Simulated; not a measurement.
An input for the program (Al2ZnO4 (Gahnite)):

```yaml
crystal:
  lattice:
    - [0.0, 4.0427, 4.0427]
    - [4.0427, 0.0, 4.0427]
    - [4.0427, 4.0427, 0.0]
  atoms:
    - { symbol: Al, position: [0.125, 0.125, 0.125] }
    - { symbol: Al, position: [0.625, 0.125, 0.125] }
    - { symbol: Al, position: [0.125, 0.125, 0.625] }
    - { symbol: Al, position: [0.125, 0.625, 0.125] }
    - { symbol: Zn, position: [0.75, 0.75, 0.75] }
    - { symbol: Zn, position: [0.5, 0.5, 0.5] }
    - { symbol: O, position: [0.8894, 0.8894, 0.8894] }
    - { symbol: O, position: [0.9182, 0.3606, 0.3606] }
    - { symbol: O, position: [0.8894, 0.8894, 0.3318] }
    - { symbol: O, position: [0.3606, 0.9182, 0.3606] }
    - { symbol: O, position: [0.3318, 0.8894, 0.8894] }
    - { symbol: O, position: [0.3606, 0.3606, 0.3606] }
    - { symbol: O, position: [0.8894, 0.3318, 0.8894] }
    - { symbol: O, position: [0.3606, 0.3606, 0.9182] }
kpoints:
  mp_grid: { grid: [4, 4, 4] }
hamiltonian:
  xc: lda
  pseudopotentials: { kind: paw, paw: { folder: soft_1 }, xc_functional: pbe }
scf:
  occupations: { method: fixed }
gw:
  n_empty_bands: 724
  ecut_chi: 180.0
  qp_bands: [v4, c4]
  qp_kpoints: band_edges
  screening: { model: godby_needs }
```

```sh
dft run input.yaml --threads 3 --pin off --max-ram 92160MiB --backend cuda --events-out ev --progress --plain --runs-dir out --devices 1 --max-vram 13GiB
```

Q: How long will it take on 1 × NVIDIA H100 80GB HBM3 (shared by 6 runs) with 3 threads of AMD EPYC 7R13 (Zen 3), shared host, and how much memory?

It took 60 s; on shared hardware allow 30 s to 2 min. Peak host memory was 5.3 GiB. The sizes that set the cost: 2637 plane waves a state, 8 irreducible k points, 766 bands summed, 725 plane waves in the screening and 9 SCF cycles.

The screening grows as filled bands × empty bands × pairs of k points, times the square of the screening basis for the matrix.

[Paths, hosts, dates, memory and timing lines, banners, echoed tables and standing remarks are left out of the program output.]

[Logs are printed without paths, hosts, clocks, repeated set-up lines and the standing remarks that a program may print on its own settings, such as how far it seeks lower states.]

[Runs of the session that timed out or met a known fault of the program may be left out.]

[Cells called generated may have been cut or substituted from an entry of the Crystallography Open Database or the Materials Project.]

[Hosts, paths, dates, database ids (printed as entryN), source tags and the programs' standing remarks are cut or masked in the printed files.]
